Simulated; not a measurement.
# AlN (P6_3mc): O_i (void), q = −1

Aim: the structure, spin and electronic states of O_i (void) in AlN (P6_3mc) with charge −1. The model is a cell of 72 host atoms with 1 O put in.

Program: an electronic-structure code. Level of theory: plane-wave PAW DFT, r2SCAN; relaxation and single points of a defect supercell at fixed charge in a uniform background. Results are calculated unless marked as measured.

## Step 1: Set-up

The cell holds 73 atoms: 36 Al, 36 N and 1 O. Cell: a = 9.320 Å, b = 9.320 Å, c = 9.956 Å, α = 90.0°, β = 90.0°, γ = 120.0°. It derives from AlN (space group P6_3mc). Nearest the centre at fractional (0.667, 0.667, 0.345): O73 at 0.00 Å, Al65 at 2.03 Å, N67 at 2.03 Å, Al41 at 2.03 Å, N43 at 2.03 Å, N35 at 2.03 Å, Al33 at 2.03 Å, Al66 at 2.36 Å. The cell carries charge −1.

Coordinates:

```xyz
73
Lattice="9.3196 0.0000 0.0000 -4.6598 8.0710 0.0000 0.0000 0.0000 9.9565" Properties=species:S:1:pos:R:3 pbc="T T T"
Al    1.5533    0.8968    2.4852
Al    0.0000    1.7936    4.9743
N     1.5533    0.8968    4.3848
N     0.0000    1.7936    1.8957
Al    1.5533    0.8968    7.4634
Al    0.0000    1.7936    9.9525
N     1.5533    0.8968    9.3631
N     0.0000    1.7936    6.8739
Al    0.0000    3.5871    2.4852
Al   -1.5533    4.4839    4.9743
N     0.0000    3.5871    4.3848
N    -1.5533    4.4839    1.8957
Al    0.0000    3.5871    7.4634
Al   -1.5533    4.4839    9.9525
N     0.0000    3.5871    9.3631
N    -1.5533    4.4839    6.8739
Al   -1.5533    6.2774    2.4852
Al   -3.1065    7.1742    4.9743
N    -1.5533    6.2774    4.3848
N    -3.1065    7.1742    1.8957
Al   -1.5533    6.2774    7.4634
Al   -3.1065    7.1742    9.9525
N    -1.5533    6.2774    9.3631
N    -3.1065    7.1742    6.8739
Al    4.6598    0.8968    2.4852
Al    3.1065    1.7936    4.9743
N     4.6598    0.8968    4.3848
N     3.1065    1.7936    1.8957
Al    4.6598    0.8968    7.4634
Al    3.1065    1.7936    9.9525
N     4.6598    0.8968    9.3631
N     3.1065    1.7936    6.8739
Al    3.1065    3.5871    2.4852
Al    1.5533    4.4839    4.9743
N     3.1065    3.5871    4.3848
N     1.5533    4.4839    1.8957
Al    3.1065    3.5871    7.4634
Al    1.5533    4.4839    9.9525
N     3.1065    3.5871    9.3631
N     1.5533    4.4839    6.8739
Al    1.5533    6.2774    2.4852
Al    0.0000    7.1742    4.9743
N     1.5533    6.2774    4.3848
N     0.0000    7.1742    1.8957
Al    1.5533    6.2774    7.4634
Al    0.0000    7.1742    9.9525
N     1.5533    6.2774    9.3631
N     0.0000    7.1742    6.8739
Al    7.7663    0.8968    2.4852
Al    6.2130    1.7936    4.9743
N     7.7663    0.8968    4.3848
N     6.2130    1.7936    1.8957
Al    7.7663    0.8968    7.4634
Al    6.2130    1.7936    9.9525
N     7.7663    0.8968    9.3631
N     6.2130    1.7936    6.8739
Al    6.2130    3.5871    2.4852
Al    4.6598    4.4839    4.9743
N     6.2130    3.5871    4.3848
N     4.6598    4.4839    1.8957
Al    6.2130    3.5871    7.4634
Al    4.6598    4.4839    9.9525
N     6.2130    3.5871    9.3631
N     4.6598    4.4839    6.8739
Al    4.6598    6.2774    2.4852
Al    3.1065    7.1742    4.9743
N     4.6598    6.2774    4.3848
N     3.1065    7.1742    1.8957
Al    4.6598    6.2774    7.4634
Al    3.1065    7.1742    9.9525
N     4.6598    6.2774    9.3631
N     3.1065    7.1742    6.8739
O     3.1065    5.3807    3.4350
```

The host's dielectric constants go in as inputs: (4.49, 4.49, 4.72) for the electrons alone, (8.15, 8.15, 9.65) with the ions, computed on the host (DFPT, PBEsol, on the r2SCAN cell), and a cell off the functional's own equilibrium shifts the ionic part.

The cell's shortest repeat is 9.3 Å.

The run is spin-polarised, with the moment locked to 1 μB.

## Step 2: Relaxing the atoms, r2SCAN

Each atom starts 0.05 Å or so off its site in a random direction: a symmetric start keeps its symmetry, and would miss off-centre moves and Jahn–Teller distortions. Forces are taken at one point at (¼, ¼, ¼). The cell holds 1 electron more than the neutral one, with a uniform background that keeps it neutral on the whole. The electron count is odd, so at least one spin is unpaired; this run locks the moment at 1 μB.

The input, qm1_M1.relax/input.yaml:

```yaml
crystal:
  lattice:
    - [9.31956554, 9.0e-08, 0.0]
    - [-4.65978284, 8.07098046, 0.0]
    - [0.0, 0.0, 9.95647772]
  atoms:
    - { symbol: Al, position: [0.22222222, 0.11111111, 0.24960167] }
    - { symbol: Al, position: [0.11111111, 0.22222222, 0.49960167] }
    - { symbol: "N", position: [0.22222222, 0.11111111, 0.44039833] }
    - { symbol: "N", position: [0.11111111, 0.22222222, 0.19039833] }
    - { symbol: Al, position: [0.22222222, 0.11111111, 0.74960167] }
    - { symbol: Al, position: [0.11111111, 0.22222222, 0.99960167] }
    - { symbol: "N", position: [0.22222222, 0.11111111, 0.94039833] }
    - { symbol: "N", position: [0.11111111, 0.22222222, 0.69039833] }
    - { symbol: Al, position: [0.22222222, 0.44444444, 0.24960167] }
    - { symbol: Al, position: [0.11111111, 0.55555556, 0.49960167] }
    - { symbol: "N", position: [0.22222222, 0.44444444, 0.44039833] }
    - { symbol: "N", position: [0.11111111, 0.55555556, 0.19039833] }
    - { symbol: Al, position: [0.22222222, 0.44444444, 0.74960167] }
    - { symbol: Al, position: [0.11111111, 0.55555556, 0.99960167] }
    - { symbol: "N", position: [0.22222222, 0.44444444, 0.94039833] }
    - { symbol: "N", position: [0.11111111, 0.55555556, 0.69039833] }
    - { symbol: Al, position: [0.22222222, 0.77777778, 0.24960167] }
    - { symbol: Al, position: [0.11111111, 0.88888889, 0.49960167] }
    - { symbol: "N", position: [0.22222222, 0.77777778, 0.44039833] }
    - { symbol: "N", position: [0.11111111, 0.88888889, 0.19039833] }
    - { symbol: Al, position: [0.22222222, 0.77777778, 0.74960167] }
    - { symbol: Al, position: [0.11111111, 0.88888889, 0.99960167] }
    - { symbol: "N", position: [0.22222222, 0.77777778, 0.94039833] }
    - { symbol: "N", position: [0.11111111, 0.88888889, 0.69039833] }
    - { symbol: Al, position: [0.55555556, 0.11111111, 0.24960167] }
    - { symbol: Al, position: [0.44444444, 0.22222222, 0.49960167] }
    - { symbol: "N", position: [0.55555556, 0.11111111, 0.44039833] }
    - { symbol: "N", position: [0.44444444, 0.22222222, 0.19039833] }
    - { symbol: Al, position: [0.55555556, 0.11111111, 0.74960167] }
    - { symbol: Al, position: [0.44444444, 0.22222222, 0.99960167] }
    - { symbol: "N", position: [0.55555556, 0.11111111, 0.94039833] }
    - { symbol: "N", position: [0.44444444, 0.22222222, 0.69039833] }
    - { symbol: Al, position: [0.55555556, 0.44444444, 0.24960167] }
    - { symbol: Al, position: [0.44444444, 0.55555556, 0.49960167] }
    - { symbol: "N", position: [0.55555556, 0.44444444, 0.44039833] }
    - { symbol: "N", position: [0.44444444, 0.55555556, 0.19039833] }
    - { symbol: Al, position: [0.55555556, 0.44444444, 0.74960167] }
    - { symbol: Al, position: [0.44444444, 0.55555556, 0.99960167] }
    - { symbol: "N", position: [0.55555556, 0.44444444, 0.94039833] }
    - { symbol: "N", position: [0.44444444, 0.55555556, 0.69039833] }
    - { symbol: Al, position: [0.55555556, 0.77777778, 0.24960167] }
    - { symbol: Al, position: [0.44444444, 0.88888889, 0.49960167] }
    - { symbol: "N", position: [0.55555556, 0.77777778, 0.44039833] }
    - { symbol: "N", position: [0.44444444, 0.88888889, 0.19039833] }
    - { symbol: Al, position: [0.55555556, 0.77777778, 0.74960167] }
    - { symbol: Al, position: [0.44444444, 0.88888889, 0.99960167] }
    - { symbol: "N", position: [0.55555556, 0.77777778, 0.94039833] }
    - { symbol: "N", position: [0.44444444, 0.88888889, 0.69039833] }
    - { symbol: Al, position: [0.88888889, 0.11111111, 0.24960167] }
    - { symbol: Al, position: [0.77777778, 0.22222222, 0.49960167] }
    - { symbol: "N", position: [0.88888889, 0.11111111, 0.44039833] }
    - { symbol: "N", position: [0.77777778, 0.22222222, 0.19039833] }
    - { symbol: Al, position: [0.88888889, 0.11111111, 0.74960167] }
    - { symbol: Al, position: [0.77777778, 0.22222222, 0.99960167] }
    - { symbol: "N", position: [0.88888889, 0.11111111, 0.94039833] }
    - { symbol: "N", position: [0.77777778, 0.22222222, 0.69039833] }
    - { symbol: Al, position: [0.88888889, 0.44444444, 0.24960167] }
    - { symbol: Al, position: [0.77777778, 0.55555556, 0.49960167] }
    - { symbol: "N", position: [0.88888889, 0.44444444, 0.44039833] }
    - { symbol: "N", position: [0.77777778, 0.55555556, 0.19039833] }
    - { symbol: Al, position: [0.88888889, 0.44444444, 0.74960167] }
    - { symbol: Al, position: [0.77777778, 0.55555556, 0.99960167] }
    - { symbol: "N", position: [0.88888889, 0.44444444, 0.94039833] }
    - { symbol: "N", position: [0.77777778, 0.55555556, 0.69039833] }
    - { symbol: Al, position: [0.88888889, 0.77777778, 0.24960167] }
    - { symbol: Al, position: [0.77777778, 0.88888889, 0.49960167] }
    - { symbol: "N", position: [0.88888889, 0.77777778, 0.44039833] }
    - { symbol: "N", position: [0.77777778, 0.88888889, 0.19039833] }
    - { symbol: Al, position: [0.88888889, 0.77777778, 0.74960167] }
    - { symbol: Al, position: [0.77777778, 0.88888889, 0.99960167] }
    - { symbol: "N", position: [0.88888889, 0.77777778, 0.94039833] }
    - { symbol: "N", position: [0.77777778, 0.88888889, 0.69039833] }
    - { symbol: O, position: [0.666667, 0.666667, 0.345] }
  host:
    repeats: [3, 3, 2]
    atoms:
      - { symbol: Al, position: [0.66666667, 0.33333333, 0.49920333] }
      - { symbol: Al, position: [0.33333333, 0.66666667, 0.99920333] }
      - { symbol: "N", position: [0.66666667, 0.33333333, 0.88079667] }
      - { symbol: "N", position: [0.33333333, 0.66666667, 0.38079667] }
total_charge: -1
basis:
  ecutwfc: 500
  xc_grid: 2
hamiltonian:
  xc: r2scan
  pseudopotentials: { kind: paw, paw: { folder: soft_1 } }
kpoints:
  mp_grid: { grid: [1, 1, 1], shift: [0.25, 0.25, 0.25] }
magnetization:
  spin_polarized: true
  initial_magnetization: 1
  spin_locking: { lock_magnetization: hard }
scf:
  occupations: { method: fixed }
  max_iter: 60
output:
  forces: true
  charged_corrections:
    epsilon: [4.49, 4.49, 4.72]
    static_epsilon: [8.15, 8.15, 9.65]
    defect_position: [0.666667, 0.666667, 0.345]
relax:
  f_tol: 0.02
  max_steps: 80
  random_displacement: { amplitude: 0.05, seed: 1597 }
checkpoint:
  write: "../qm1_M1.relax.run"
  compress: false
  write_wavefunctions: true
  write_every: 100000
```

Started as:

```bash
dft run input.yaml --threads 4 --pin off --max-ram 7536MiB --backend cpu --events-out ev --progress --plain --runs-dir out
```

Numbers of over 12 decimals in the logs are rounded to 6 here.

Output:

```text
[... repeated set-up lines and file paths are left out, and long positions are rounded to six places ...]
Warning: This run holds its total moment fixed (magnetization.spin_locking.lock_magnetization: hard) and mixes its density by anderson or broyden (scf.mixing.algorithm, typed or taken by auto). [...]
Engine: dft, aarch64-unknown-linux-gnu
Pseudopotentials: kind: paw
Pseudopotential: Al, paw, valence charge 3, recommended cutoff 500 eV (meta_gga), soft_1/Al.paw
Pseudopotential: N, paw, valence charge 5, recommended cutoff 500 eV (meta_gga), soft_1/N.paw
Pseudopotential: O, paw, valence charge 6, recommended cutoff 500 eV (meta_gga), soft_1/O.paw
Functional definition: r2SCAN
  parameter k0 = 0.174
  parameter k1 = 0.065
  parameter a1 = 4.9479
  exchange = r2scan_x(k0 = k0, k1 = k1, a1 = a1)
  correlation = r2scan_c
Crystal: 73 atoms, lattice volume = 748.907 Å³
Basis set: ecut = 500 eV, 18913 PW (Γ), exchange–correlation on 144×144×150 points (8 copies of the dense FFT grid, shifted against one another)
Bands: 221, of which v1, the nominal top of the filled ones, is band 148 counted from 1 (147 counted from 0)
Symmetry: 1 space group operations
k-points: 1
Non-local potential: Al, projectors of the file, l = 0: 2, l = 1: 2, l = 2: 1
Non-local potential: N, projectors of the file, l = 0: 2, l = 1: 2, l = 2: 1
Non-local potential: O, projectors of the file, l = 0: 2, l = 1: 2, l = 2: 1
PAW form: soft (Blöchl's): semilocal exchange-correlation on the pseudo side does not see the compensation charge
PAW frozen core: Al, regenerated for the run's functional (the file was generated under x = pbe(κ = 0.804, μ = 0.219515), c = pbe(β = 0.066725))
PAW frozen core: N, regenerated for the run's functional (the file was generated under x = pbe(κ = 0.804, μ = 0.219515), c = pbe(β = 0.066725))
PAW frozen core: O, regenerated for the run's functional (the file was generated under x = pbe(κ = 0.804, μ = 0.219515), c = pbe(β = 0.066725))
PAW one-centre angular grid: Al, 302 points (default); XC on 160 Gauss nodes
PAW one-centre angular grid: N, 302 points (default); XC on 160 Gauss nodes
PAW one-centre angular grid: O, 302 points (default); XC on 160 Gauss nodes
Initial density: superposition of atomic densities (chi_scale 0.1, normalization cell, long waves kept (reshape's long-wave potential 0.37 eV rms))
Starting moments: Σ|m| = 1 μB on 73 of 73 sites
Initial wavefunctions: pseudopotential atomic-orbital guess
Functional: x = r2scan, c = r2scan; τ floored in thin density (d = 2e-4 eV/Å³)
SCF iter   1: F=—  HF=-34010.688993 eV  |F-HF|=—  |Δ(HF+E_count)|=         —  Δρ=6.86e-2 (↑6.65e-2 ↓6.86e-2)  dr2=1.64e2  dr2_τ=4.91e0  dr2_m=6.04e-1  M=1.000 μB ∫|m|=1.015 μB  β_m=1.20  ethr=3.10e-3  ⟨swp⟩=6.0  Hψ=1516  notcnv=0  defer=132
preconditioner: auto → Resta (q_TF=auto, 2.336 Å⁻¹)  ε∞=3.3  [insulator: Δε(μ)=0.114 eV  Ē_g=15.205 eV  n_scr=162 (ndim 8)  ℏωp=23.3 eV  f_vac=0.000  ε∞_Penn≈3.3]
spin=Collinear: Resta preconditioning applied to the charge; magnetization (m = ρ↑ − ρ↓) channel mixes plain (no charge-response kernel on spin).
SCF iter   2: F=—  HF=-33979.095016 eV  |F-HF|=—  |Δ(HF+E_count)|=    3.16e1  Δρ=3.51e-2 (↑3.51e-2 ↓3.48e-2)  dr2=4.45e1  dr2_τ=3.74e-1  dr2_m=4.76e-3  M=1.000 μB ∫|m|=1.122 μB  β_m=1.20  ethr=3.10e-3  ⟨swp⟩=3.0  Hψ=767  notcnv=0  defer=141  κ⁻¹=1.0e0(r=1)
SCF iter   3: F=—  HF=-33975.114215 eV  |F-HF|=—  |Δ(HF+E_count)|=    3.98e0  Δρ=1.78e-2 (↑1.78e-2 ↓1.78e-2)  dr2=5.97e0  dr2_τ=6.22e-2  dr2_m=2.86e-3  M=1.000 μB ∫|m|=1.157 μB  β_m=1.20  ethr=3.10e-3  ⟨swp⟩=2.0  Hψ=759  notcnv=0  defer=138  κ⁻¹=6.4e-2(r=2)
SCF iter   4: F=—  HF=-33975.760062 eV  |F-HF|=—  |Δ(HF+E_count)|=   6.46e-1  Δρ=1.17e-2 (↑1.17e-2 ↓1.17e-2)  dr2=2.07e0  dr2_τ=3.02e-2  dr2_m=1.13e-3  M=1.000 μB ∫|m|=1.156 μB  β_m=1.20  ethr=2.02e-3  ⟨swp⟩=2.0  Hψ=463  notcnv=0  defer=142  κ⁻¹=6.9e-3(r=3)
SCF iter   5: F=—  HF=-33975.947211 eV  |F-HF|=—  |Δ(HF+E_count)|=   1.87e-1  Δρ=2.17e-3 (↑1.92e-3 ↓2.17e-3)  dr2=7.37e-2  dr2_τ=1.45e-3  dr2_m=1.06e-3  M=1.000 μB ∫|m|=1.156 μB  β_m=1.20  ethr=7.01e-4  ⟨swp⟩=2.5  Hψ=462  notcnv=0  defer=141  κ⁻¹=3.5e-4(r=4)
SCF iter   6: F=—  HF=-33975.953814 eV  |F-HF|=—  |Δ(HF+E_count)|=   6.60e-3  Δρ=9.54e-4 (↑9.15e-4 ↓9.54e-4)  dr2=1.33e-2  dr2_τ=2.33e-4  dr2_m=3.55e-4  M=1.000 μB ∫|m|=1.157 μB  β_m=1.20  ethr=2.50e-5  ⟨swp⟩=2.5  Hψ=604  notcnv=0  defer=143  κ⁻¹=1.7e-4(r=5)
SCF iter   7: F=—  HF=-33975.956391 eV  |F-HF|=—  |Δ(HF+E_count)|=   2.58e-3  Δρ=6.78e-4 (↑6.37e-4 ↓6.78e-4)  dr2=6.49e-3  dr2_τ=9.73e-5  dr2_m=1.60e-5  M=1.000 μB ∫|m|=1.155 μB  β_m=1.20  ethr=4.51e-6  ⟨swp⟩=2.0  Hψ=680  notcnv=0  defer=143  κ⁻¹=1.7e-5(r=6)
SCF iter   8: F=—  HF=-33975.957256 eV  |F-HF|=—  |Δ(HF+E_count)|=   8.66e-4  Δρ=3.15e-4 (↑2.03e-4 ↓3.15e-4)  dr2=1.01e-3  dr2_τ=1.89e-5  dr2_m=5.72e-5  M=1.000 μB ∫|m|=1.155 μB  β_m=1.20  ethr=2.20e-6  ⟨swp⟩=2.0  Hψ=672  notcnv=0  defer=143  κ⁻¹=5.1e-6(r=7)
SCF iter   9: F=—  HF=-33975.957676 eV  |F-HF|=—  |Δ(HF+E_count)|=   4.20e-4  Δρ=2.20e-4 (↑1.23e-4 ↓2.20e-4)  dr2=4.50e-4  dr2_τ=3.11e-6  dr2_m=2.11e-5  M=1.000 μB ∫|m|=1.155 μB  β_m=1.20  ethr=3.43e-7  ⟨swp⟩=2.0  Hψ=600  notcnv=0  defer=143  κ⁻¹=5.3e-7(r=8)
[...]
relax step   8: F+E_penalty+E_count = -33980.71850953 eV  Δ(F+E_penalty+E_count) = -6.748e-3 eV  max|allowed force component| = 1.900e-2 eV/Å  Δτ_max = 0.0167 Å  (7 SCF iters, dr2 threshold 7.91e-6 eV, accepted)
[...]
relax step   9: F+E_penalty+E_count = -33980.71851007 eV  Δ(F+E_penalty+E_count) = -5.337e-7 eV  max|allowed force component| = 1.890e-2 eV/Å  Δτ_max = 0.0000 Å  (4 SCF iters, accepted)
NSCF: frozen V_eff on 1 k-points
the band table was solved once a step of the walk had ended and its energy, with any forces and stress, was formed, with the checks that follow a solve (2366 applications of the Hamiltonian). They found nothing against the state; [...]
iter 1 solved again at ethr=8.65e-12 eV; its pass at ethr=3.10e-3 eV (dr2=2.55e-8 eV) is discarded
SCF iter   1: F=—  HF=-33980.718510 eV  |F-HF|=—  |Δ(HF+E_count)|=         —  Δρ=1.15e-6 (↑1.15e-6 ↓1.06e-6)  dr2=2.55e-8  dr2_τ=3.69e-10  dr2_m=5.60e-10  M=1.000 μB ∫|m|=1.164 μB  β_m=1.20  ethr=8.65e-12  ⟨swp⟩=1.0  Hψ=1234  notcnv=0
SCF iter   2: F=-33980.718510 eV  HF=-33980.718510 eV  |F-HF|=8.38e-9  |Δ(HF+E_count)|=   7.65e-9  Δρ=7.98e-7 (↑7.98e-7 ↓7.84e-7)  dr2=1.47e-8  dr2_τ=1.31e-10  dr2_m=2.64e-11  M=1.000 μB ∫|m|=1.164 μB  ethr=8.65e-12  ⟨swp⟩=2.0  Hψ=745  notcnv=0
SCF 10 converged in 2 iterations: F = -33980.718510 eV  dr2 = 1.47e-8
NSCF: frozen V_eff on 1 k-points
the band table was solved once a step of the walk had ended and its energy, with any forces and stress, was formed, with the checks that follow a solve (1572 applications of the Hamiltonian). They found nothing against the state; [...]
SCF converged after 2 iterations
Stability not checked: this state was not tested for a lower state beside it, because the mixer in use, unlike msr1, does not test its closes by its own steps (another_mixer; see scf.mixing.algorithm and scf.lower_state_search)
Magnetization: 1.0000 μB (148.0000 up, 147.0000 down)
Absolute magnetization: 1.1657 μB (∫|ρ↑−ρ↓|, with the PAW one-centre terms)
Spin contamination: 0.0041 ħ² per cell (⟨S²⟩ above its minimum at these occupations)
Per-site moments (μB) at R_I (Å): [(-8.828234074591855e-5, 0.779895), (-5.870693630085833e-5, 0.774821), (0.00563408, 0.774480), [... 70 left out ...]
Free energy (F): -33980.718510 eV
Harris-Foulkes:  -33980.718510 eV  (|F-HF|=8.38e-9)
Internal energy: -33980.718510 eV  (E = F + TS)
E sigma→0 (E₀):  -33980.718510 eV
Fermi energy:    7.590712 (↑ 7.345736, ↓ 7.590712) eV
--- Per-component energies (eV) ---
  E_band       = 439.018387
  E_kinetic    = 5881.129966
  E_local      = -8043.906029  (includes V_loc(G=0)·N_el)
  E_nonlocal   = 1627.638915
  E_hartree    = 3020.664331
  E_xc         = -3552.383912
  E_vxc        = -4366.871489  (∫ρ·V_xc dr)
  E_paw        = -21947.134577  (= ΣΔE_a)
  E_vpaw       = -934.225020  (= ΣTr[D̂ρ^β])
  E_aug_tail   = 0.000689  (compensation charges beyond the density's cutoff)
  E_vtau       = 233.922996  (kinetic-family band-sum trace: ∫τ·v_τ [+ j·A + Jᵃ·Aᵃ] dr)
  E_ewald      = -10963.467728
  E_core_change = -3.260166  (= ΣΔE_core)
  E_smearing   = -0.000000  (= −TS)
  E_closure    = -0.000000  (closes the sum)
  E_deformation_potential = -17.373247  (in the stress; not in F)
  Σ components = -33980.718510   (vs F -33980.718510, Δ=0.00e0)
--- Forces (eV/Å), atoms counted from 1 ---
  atom   1  Al    -0.00098087     0.00284265    -0.00404323
  atom   2  Al    -0.00511708     0.00074721    -0.00079946
  [... 30 atoms left out ...]
  atom  33  Al     0.01007676     0.00563030    -0.00548863
  [... 1 atom left out ...]
  atom  35  N      0.00533831     0.00239639    -0.00686822
  [... 5 atoms left out ...]
  atom  41  Al     0.00050830     0.01197220     0.00293617
  [... 1 atom left out ...]
  atom  43  N     -0.01638779     0.01143992     0.00252154
  [... 16 atoms left out ...]
  atom  60  N      0.00256887    -0.00161527     0.00332980
  [... 4 atoms left out ...]
  atom  65  Al    -0.01656503    -0.01242742    -0.01290010
  atom  66  Al    -0.00752629    -0.00285828    -0.00525932
  atom  67  N     -0.00340898    -0.00573724    -0.00963112
  atom  68  N      0.00395995    -0.00531772     0.00579343
  [... 4 atoms left out ...]
  atom  73  O     -0.00171754    -0.01611587     0.00332763
  max |Σ_I F_I| component: 2.96e-2 eV/Å
--- Charged-cell corrections in eV (Makov–Payne, q = -1.000 e, ε = [8.150, 8.150, 9.650]) ---
  F (periodic)     = -33980.718510  (uncorrected; the corrections below are reported, never added to it)
  E_corr1          = +0.262777  (monopole, q²α_M/2ε̄L, of the cell on which ε is isotropic)
  F Makov-Payne    = -33980.455733  (F + E_corr1; no measured alignment; for a localised charge, not one spread in a band: unchecked)
  no potential alignment in this run, which stands beside a crystal: run the host's input off dft write-host-input, and read the two finished runs by dft place-levels (neither reads a slab, a wire or a sheet, whose cell leaves a vacuum)
--- Band table (eV) ---
  k-point 0 ↑: bands = ["-12.7271", "-8.6852", "-8.4013", "-8.3330", [... 213 left out ...] "18.0352", "18.1569", "18.5914", "18.6293"]
  k-point 0 ↓: bands = ["-11.7552", "-8.6739", "-8.3946", "-8.3158", [... 213 left out ...] "18.0588", "18.1809", "18.5997", "18.6370"]
--- Relaxed structure (9 steps of the walk, 9 accepted, 0 SCFs on fresh bases) ---
  F+E_penalty+E_count = -33980.71851007 eV   max|allowed force component| = 1.890e-2 eV/Å
  atoms:
    - { symbol: Al, position: [0.222782, 0.111245, 0.250518] }
    - { symbol: Al, position: [0.111359, 0.221744, 0.499367] }
    [... 30 atoms left out ...]
    - { symbol: Al, position: [0.562103, 0.456577, 0.251011] }
    [... 1 atom left out ...]
    - { symbol: N, position: [0.551915, 0.437814, 0.450545] }
    [... 5 atoms left out ...]
    - { symbol: Al, position: [0.558117, 0.772404, 0.254054] }
    [... 1 atom left out ...]
    - { symbol: N, position: [0.549503, 0.783393, 0.452139] }
    [... 16 atoms left out ...]
    - { symbol: N, position: [0.786487, 0.547512, 0.179160] }
    [... 4 atoms left out ...]
    - { symbol: Al, position: [0.880165, 0.771572, 0.253092] }
    - { symbol: Al, position: [0.776633, 0.887180, 0.501090] }
    - { symbol: N, position: [0.899153, 0.782992, 0.451974] }
    - { symbol: N, position: [0.784801, 0.901903, 0.179682] }
    [... 4 atoms left out ...]
    - { symbol: O, position: [0.667747, 0.668784, 0.310502] }
```

The job ended after 4.8 min (4 threads of Arm Neoverse V1, shared host; peak memory 2.7 GiB; 19 min of CPU time).

(Continued in part 2 of 2.)

[Logs are printed without paths, hosts, clocks, repeated set-up lines and the standing remarks that a program may print on its own settings, such as how far it seeks lower states.]

[Hosts, paths, dates, database ids (printed as entryN), source tags and the programs' standing remarks are cut or masked in the printed files.]

[A defect's name tells the site on which it was built; relaxed atoms can leave that site.]

[For some hosts the program warned that the k-mesh of the response run may be too coarse for force constants and the static dielectric constant; such warnings are not shown here.]
